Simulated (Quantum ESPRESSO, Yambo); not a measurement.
# Diamond (Fd-3m, 2 atoms a cell): a self-consistent loop beyond G0W0, cycle by cycle, part 2 of 2

How far does self-consistency move the gap of Diamond (Fd-3m, 2 atoms a cell)?

Quantum ESPRESSO 7.5 and Yambo 5.3.0; PBE and many-body steps on it, plane waves. Known limits of the many-body steps: not at the basis limit; coarse k mesh.

So far. Step 4 (G0W0): The gap on the mesh goes from 4.21 eV to 5.46 eV, a correction of +1.25 eV. Step 5 (evGW0, cycle 1): Against G0W0 in Yambo (6×6×6 mesh, 29 bands, screening to 129.3 eV, Godby-Needs plasmon pole), the gap moves by +0.135 eV.

## 6. evGW0, cycle 2

Level of this step: evGW0 on PBE, plane waves, norm-conserving pseudopotentials (Yambo).

The corrected levels of the last cycle go back in.

Input file gw3.in:

```
HF_and_locXC
gw0
dyson
ppa
em1d
rim_cut
RandQpts= 1000000
RandGvec= 1 RL
EXXRLvcs= 74 Ry
VXCRLvcs= 296 Ry
Chimod= "HARTREE"
% BndsRnXp
 1 | 29 |
%
NGsBlkXp= 9.5 Ry
% LongDrXp
 1 | 1 | 1 |
%
% GbndRnge
 1 | 29 |
%
DysSolver= "n"
ExtendOut
PPAPntXp= 27.21138 eV
% QPkrange
 1 | 16 | 2 | 8 |
%
GfnQPdb= "E < ./gw2_fix/ndb.QP"
```

On the command line:

```console
$ OMP_NUM_THREADS=1 mpirun -n 4 yambo -F gw3.in -J gw3,gw1_W -C gw3 > gw3.log
```

The log of the run:

```text
 Yambo, version 5.3.0

 [02] CORE Variables Setup
 =========================

  [... cell, symmetries and grids as in the set-up ...]

  [02.05] Energies & Occupations
  ==============================

  [X] === General ===
  [X] Electronic Temperature                        :  0.000000  0.000000 [eV K]
  [X] Bosonic    Temperature                        :  0.000000  0.000000 [eV K]
  [X] Finite Temperature mode                       : no
  [X] El. density                                   :  0.70524E+24 [cm-3]
[...]
Sx RL components                                 :   893

   QP @ state[ 1 ] K range                          :   1  16
   QP @ state[ 1 ] b range                          :   2   8
   GF energies kind                                 : Perdew, Burke & Ernzerhof(X)+Perdew, Burke & Ernzerhof(C)+ E < ./gw1/ndb.QP + @E Fit+ E < ./gw2_fix/
   GF WF`s kind                                     : Perdew, Burke & Ernzerhof(X)+Perdew, Burke & Ernzerhof(C)
   Xs energies kind                                 : Perdew, Burke & Ernzerhof(X)+Perdew, Burke & Ernzerhof(C)
   Xs WF`s kind                                     : Perdew, Burke & Ernzerhof(X)+Perdew, Burke & Ernzerhof(C)

 [13] Game Over & Game summary
```

Numbers from this step:

```
quasiparticle gap on the mesh                         : 5.607 eV
gap of the density functional on the mesh             : 4.207 eV
k of the valence top                                  : 0, 0, 0
k of the conduction bottom                            : 0, 0.3333, 0.3333
least direct quasiparticle gap on the computed points : 7.575 eV
```

Against the cycle before, the gap moves by +0.016 eV.

The program's own table gives 5.810 eV, which is too large where the input levels are shifted: this version takes Σc at the unshifted level E₀, yet steps from the shifted one. The value above is the Newton step from E₀, E₀ + Z(Σc + Σx − Vxc), rebuilt from the printed columns.

## 7. evGW0, cycle 3

gw4.in, as its differences from gw3.in of step 6:

```diff
@@ -27,2 +27,2 @@
 %
-GfnQPdb= "E < ./gw2_fix/ndb.QP"
+GfnQPdb= "E < ./gw3_fix/ndb.QP"
```

On the command line:

```console
$ OMP_NUM_THREADS=1 mpirun -n 4 yambo -F gw4.in -J gw4,gw1_W -C gw4 > gw4.log
```

The log of the run:

```text
 Yambo, version 5.3.0

 [02] CORE Variables Setup
 =========================

  [... cell, symmetries and grids as in the set-up ...]

  [02.05] Energies & Occupations
  ==============================

  [X] === General ===
  [X] Electronic Temperature                        :  0.000000  0.000000 [eV K]
  [X] Bosonic    Temperature                        :  0.000000  0.000000 [eV K]
  [X] Finite Temperature mode                       : no
  [X] El. density                                   :  0.70524E+24 [cm-3]
[...]
Sx RL components                                 :   893

   QP @ state[ 1 ] K range                          :   1  16
   QP @ state[ 1 ] b range                          :   2   8
   GF energies kind                                 : Perdew, Burke & Ernzerhof(X)+Perdew, Burke & Ernzerhof(C)+ E < ./gw1/ndb.QP + @E Fit+ E < ./gw2_fix/
   GF WF`s kind                                     : Perdew, Burke & Ernzerhof(X)+Perdew, Burke & Ernzerhof(C)
   Xs energies kind                                 : Perdew, Burke & Ernzerhof(X)+Perdew, Burke & Ernzerhof(C)
   Xs WF`s kind                                     : Perdew, Burke & Ernzerhof(X)+Perdew, Burke & Ernzerhof(C)

 [13] Game Over & Game summary
```

Numbers from this step:

```yaml
quasiparticle_gap_on_the_mesh: 5.610 eV
gap_of_the_density_functional_on_the_mesh: 4.207 eV
k_of_the_valence_top: 0, 0, 0
k_of_the_conduction_bottom: 0, 0.3333, 0.3333
least_direct_quasiparticle_gap_on_the_computed_points: 7.578 eV
```

Against the cycle before, the gap moves by +0.002 eV.

The program's own table gives 5.815 eV, which is too large where the input levels are shifted: this version takes Σc at the unshifted level E₀, yet steps from the shifted one. The value above is the Newton step from E₀, E₀ + Z(Σc + Σx − Vxc), rebuilt from the printed columns.

## 8. evGW, cycle 1

This step: evGW on PBE, plane waves, norm-conserving pseudopotentials.

gw5.in, as its differences from gw4.in of step 7:

```diff
@@ -27,2 +27,3 @@
 %
-GfnQPdb= "E < ./gw3_fix/ndb.QP"
+GfnQPdb= "E < ./gw1/ndb.QP"
+XfnQPdb= "E < ./gw1/ndb.QP"
```

On the command line:

```console
$ OMP_NUM_THREADS=1 mpirun -n 4 yambo -F gw5.in -J gw5 -C gw5 > gw5.log
```

The log of the run:

```text
 Yambo, version 5.3.0

 [02] CORE Variables Setup
 =========================

  [... cell, symmetries and grids as in the set-up ...]

  [02.05] Energies & Occupations
  ==============================

  [X] === General ===
  [X] Electronic Temperature                        :  0.000000  0.000000 [eV K]
  [X] Bosonic    Temperature                        :  0.000000  0.000000 [eV K]
  [X] Finite Temperature mode                       : no
  [X] El. density                                   :  0.70524E+24 [cm-3]
[...]
Sx RL components                                 :   893

   QP @ state[ 1 ] K range                          :   1  16
   QP @ state[ 1 ] b range                          :   2   8
   GF energies kind                                 : Perdew, Burke & Ernzerhof(X)+Perdew, Burke & Ernzerhof(C)+ E < ./gw1/ndb.QP + @E Fit
   GF WF`s kind                                     : Perdew, Burke & Ernzerhof(X)+Perdew, Burke & Ernzerhof(C)
   Xs energies kind                                 : Perdew, Burke & Ernzerhof(X)+Perdew, Burke & Ernzerhof(C)
   Xs WF`s kind                                     : Perdew, Burke & Ernzerhof(X)+Perdew, Burke & Ernzerhof(C)

 [15] Game Over & Game summary
```

This step gave:

```yaml
quasiparticle_gap_on_the_mesh: 5.778 eV
gap_of_the_density_functional_on_the_mesh: 4.207 eV
k_of_the_valence_top: 0, 0, 0
k_of_the_conduction_bottom: 0, 0.3333, 0.3333
least_direct_quasiparticle_gap_on_the_computed_points: 7.750 eV
```

Against G0W0 in Yambo (6×6×6 mesh, 29 bands, screening to 129.3 eV, Godby-Needs plasmon pole), the gap moves by +0.323 eV.

The program's own table gives 5.949 eV, which is too large where the input levels are shifted: this version takes Σc at the unshifted level E₀, yet steps from the shifted one. The value above is the Newton step from E₀, E₀ + Z(Σc + Σx − Vxc), rebuilt from the printed columns.

## 9. evGW, cycle 2

gw6.in, as its differences from gw5.in of step 8:

```diff
@@ -27,3 +27,3 @@
 %
-GfnQPdb= "E < ./gw1/ndb.QP"
-XfnQPdb= "E < ./gw1/ndb.QP"
+GfnQPdb= "E < ./gw5_fix/ndb.QP"
+XfnQPdb= "E < ./gw5_fix/ndb.QP"
```

On the command line:

```console
$ OMP_NUM_THREADS=1 mpirun -n 4 yambo -F gw6.in -J gw6 -C gw6 > gw6.log
```

The log of the run:

```text
 Yambo, version 5.3.0

 [02] CORE Variables Setup
 =========================

  [... cell, symmetries and grids as in the set-up ...]

  [02.05] Energies & Occupations
  ==============================

  [X] === General ===
  [X] Electronic Temperature                        :  0.000000  0.000000 [eV K]
  [X] Bosonic    Temperature                        :  0.000000  0.000000 [eV K]
  [X] Finite Temperature mode                       : no
  [X] El. density                                   :  0.70524E+24 [cm-3]
[...]
Sx RL components                                 :   893

   QP @ state[ 1 ] K range                          :   1  16
   QP @ state[ 1 ] b range                          :   2   8
   GF energies kind                                 : Perdew, Burke & Ernzerhof(X)+Perdew, Burke & Ernzerhof(C)+ E < ./gw1/ndb.QP + @E Fit+ E < ./gw5_fix/
   GF WF`s kind                                     : Perdew, Burke & Ernzerhof(X)+Perdew, Burke & Ernzerhof(C)
   Xs energies kind                                 : Perdew, Burke & Ernzerhof(X)+Perdew, Burke & Ernzerhof(C)
   Xs WF`s kind                                     : Perdew, Burke & Ernzerhof(X)+Perdew, Burke & Ernzerhof(C)

 [15] Game Over & Game summary
```

Numbers from this step:

| Item | Value |
| --- | --- |
| quasiparticle gap on the mesh | 5.862 eV |
| gap of the density functional on the mesh | 4.207 eV |
| k of the valence top | 0, 0, 0 |
| k of the conduction bottom | 0, 0.3333, 0.3333 |
| least direct quasiparticle gap on the computed points | 7.845 eV |

Against the cycle before, the gap moves by +0.084 eV.

The program's own table gives 6.069 eV, which is too large where the input levels are shifted: this version takes Σc at the unshifted level E₀, yet steps from the shifted one. The value above is the Newton step from E₀, E₀ + Z(Σc + Σx − Vxc), rebuilt from the printed columns.

## 10. evGW, cycle 3

gw7.in, as its differences from gw6.in of step 9:

```diff
@@ -27,3 +27,3 @@
 %
-GfnQPdb= "E < ./gw5_fix/ndb.QP"
-XfnQPdb= "E < ./gw5_fix/ndb.QP"
+GfnQPdb= "E < ./gw6_fix/ndb.QP"
+XfnQPdb= "E < ./gw6_fix/ndb.QP"
```

On the command line:

```console
$ OMP_NUM_THREADS=1 mpirun -n 4 yambo -F gw7.in -J gw7 -C gw7 > gw7.log
```

The log of the run:

```text
 Yambo, version 5.3.0

 [02] CORE Variables Setup
 =========================

  [... cell, symmetries and grids as in the set-up ...]

  [02.05] Energies & Occupations
  ==============================

  [X] === General ===
  [X] Electronic Temperature                        :  0.000000  0.000000 [eV K]
  [X] Bosonic    Temperature                        :  0.000000  0.000000 [eV K]
  [X] Finite Temperature mode                       : no
  [X] El. density                                   :  0.70524E+24 [cm-3]
[...]
Sx RL components                                 :   893

   QP @ state[ 1 ] K range                          :   1  16
   QP @ state[ 1 ] b range                          :   2   8
   GF energies kind                                 : Perdew, Burke & Ernzerhof(X)+Perdew, Burke & Ernzerhof(C)+ E < ./gw1/ndb.QP + @E Fit+ E < ./gw5_fix/
   GF WF`s kind                                     : Perdew, Burke & Ernzerhof(X)+Perdew, Burke & Ernzerhof(C)
   Xs energies kind                                 : Perdew, Burke & Ernzerhof(X)+Perdew, Burke & Ernzerhof(C)
   Xs WF`s kind                                     : Perdew, Burke & Ernzerhof(X)+Perdew, Burke & Ernzerhof(C)

 [15] Game Over & Game summary
```

This step gave:

```
quasiparticle gap on the mesh                         : 5.884 eV
gap of the density functional on the mesh             : 4.207 eV
k of the valence top                                  : 0, 0, 0
k of the conduction bottom                            : 0, 0.3333, 0.3333
least direct quasiparticle gap on the computed points : 7.870 eV
```

Against the cycle before, the gap moves by +0.022 eV.

The program's own table gives 6.100 eV, which is too large where the input levels are shifted: this version takes Σc at the unshifted level E₀, yet steps from the shifted one. The value above is the Newton step from E₀, E₀ + Z(Σc + Σx − Vxc), rebuilt from the printed columns.

## 11. evGW, cycle 4

gw8.in, as its differences from gw7.in of step 10:

```diff
@@ -27,3 +27,3 @@
 %
-GfnQPdb= "E < ./gw6_fix/ndb.QP"
-XfnQPdb= "E < ./gw6_fix/ndb.QP"
+GfnQPdb= "E < ./gw7_fix/ndb.QP"
+XfnQPdb= "E < ./gw7_fix/ndb.QP"
```

On the command line:

```console
$ OMP_NUM_THREADS=1 mpirun -n 4 yambo -F gw8.in -J gw8 -C gw8 > gw8.log
```

The log of the run:

```text
 Yambo, version 5.3.0

 [02] CORE Variables Setup
 =========================

  [... cell, symmetries and grids as in the set-up ...]

  [02.05] Energies & Occupations
  ==============================

  [X] === General ===
  [X] Electronic Temperature                        :  0.000000  0.000000 [eV K]
  [X] Bosonic    Temperature                        :  0.000000  0.000000 [eV K]
  [X] Finite Temperature mode                       : no
  [X] El. density                                   :  0.70524E+24 [cm-3]
[...]
Sx RL components                                 :   893

   QP @ state[ 1 ] K range                          :   1  16
   QP @ state[ 1 ] b range                          :   2   8
   GF energies kind                                 : Perdew, Burke & Ernzerhof(X)+Perdew, Burke & Ernzerhof(C)+ E < ./gw1/ndb.QP + @E Fit+ E < ./gw5_fix/
   GF WF`s kind                                     : Perdew, Burke & Ernzerhof(X)+Perdew, Burke & Ernzerhof(C)
   Xs energies kind                                 : Perdew, Burke & Ernzerhof(X)+Perdew, Burke & Ernzerhof(C)
   Xs WF`s kind                                     : Perdew, Burke & Ernzerhof(X)+Perdew, Burke & Ernzerhof(C)

 [15] Game Over & Game summary
```

Numbers from this step:

* quasiparticle gap on the mesh: 5.890 eV
* gap of the density functional on the mesh: 4.207 eV
* k of the valence top: 0, 0, 0
* k of the conduction bottom: 0, 0.3333, 0.3333
* least direct quasiparticle gap on the computed points: 7.877 eV

Against the cycle before, the gap moves by +0.006 eV.

The program's own table gives 6.109 eV, which is too large where the input levels are shifted: this version takes Σc at the unshifted level E₀, yet steps from the shifted one. The value above is the Newton step from E₀, E₀ + Z(Σc + Σx − Vxc), rebuilt from the printed columns.

## 12. Side by side

```csv
run,mesh,bands,screening cutoff (eV),DFT gap (eV),gap on the mesh (eV),direct (eV)
G0W0,6×6×6,29,129.3,4.207,5.455,7.368
"evGW0, cycle 1",6×6×6,29,129.3,4.207,5.591,7.553
"evGW0, cycle 2",6×6×6,29,129.3,4.207,5.607,7.575
"evGW0, cycle 3",6×6×6,29,129.3,4.207,5.610,7.578
"evGW, cycle 1",6×6×6,29,129.3,4.207,5.778,7.750
"evGW, cycle 2",6×6×6,29,129.3,4.207,5.862,7.845
"evGW, cycle 3",6×6×6,29,129.3,4.207,5.884,7.870
"evGW, cycle 4",6×6×6,29,129.3,4.207,5.890,7.877
```

## 13. Outcome

- G0W0: 5.455 eV
- evGW0, cycle 1: 5.591 eV
- evGW0, cycle 2: 5.607 eV
- evGW0, cycle 3: 5.610 eV
- evGW, cycle 1: 5.778 eV
- evGW, cycle 2: 5.862 eV
- evGW, cycle 3: 5.884 eV
- evGW, cycle 4: 5.890 eV
- known limits: not at the basis limit; coarse k mesh

**Reading.** evGW0 ends at 5.61 eV, +0.15 eV from G0W0, after 3 cycles; the last moved the gap by 0.002 eV. evGW ends at 5.89 eV, +0.44 eV from G0W0, after 4 cycles; the last moved the gap by 0.006 eV. Against experiment, by evGW, cycle 4: the gap of 5.89 eV lies +0.42 eV from the measured 5.47 eV (kind not stated, quoted 2024); the gap of 5.89 eV lies +0.39 eV from the measured 5.5 eV (kind not stated, quoted 2019). These are gaps on the mesh, at modest bands and cutoff. The calculation has static nuclei and no excitons; a measured gap holds zero-point and thermal motion, which mostly lowers it. Bands and cutoff are finite, so the gap is not at the basis limit. The miss can reach some tenths of an eV and take either sign; the mesh is an error of its own. The 6×6×6 mesh is coarse for this cell, which bears on the long-range parts of exchange and screening.

[Paths, hosts, dates, memory and timing lines, banners, echoed tables and standing remarks are left out of the program output.]

[Logs are printed without paths, hosts, clocks, repeated set-up lines and the standing remarks that a program may print on its own settings, such as how far it seeks lower states.]

[Runs of the session that timed out or met a known fault of the program may be left out.]

[Hosts, paths, dates, database ids (printed as entryN), source tags and the programs' standing remarks are cut or masked in the printed files.]
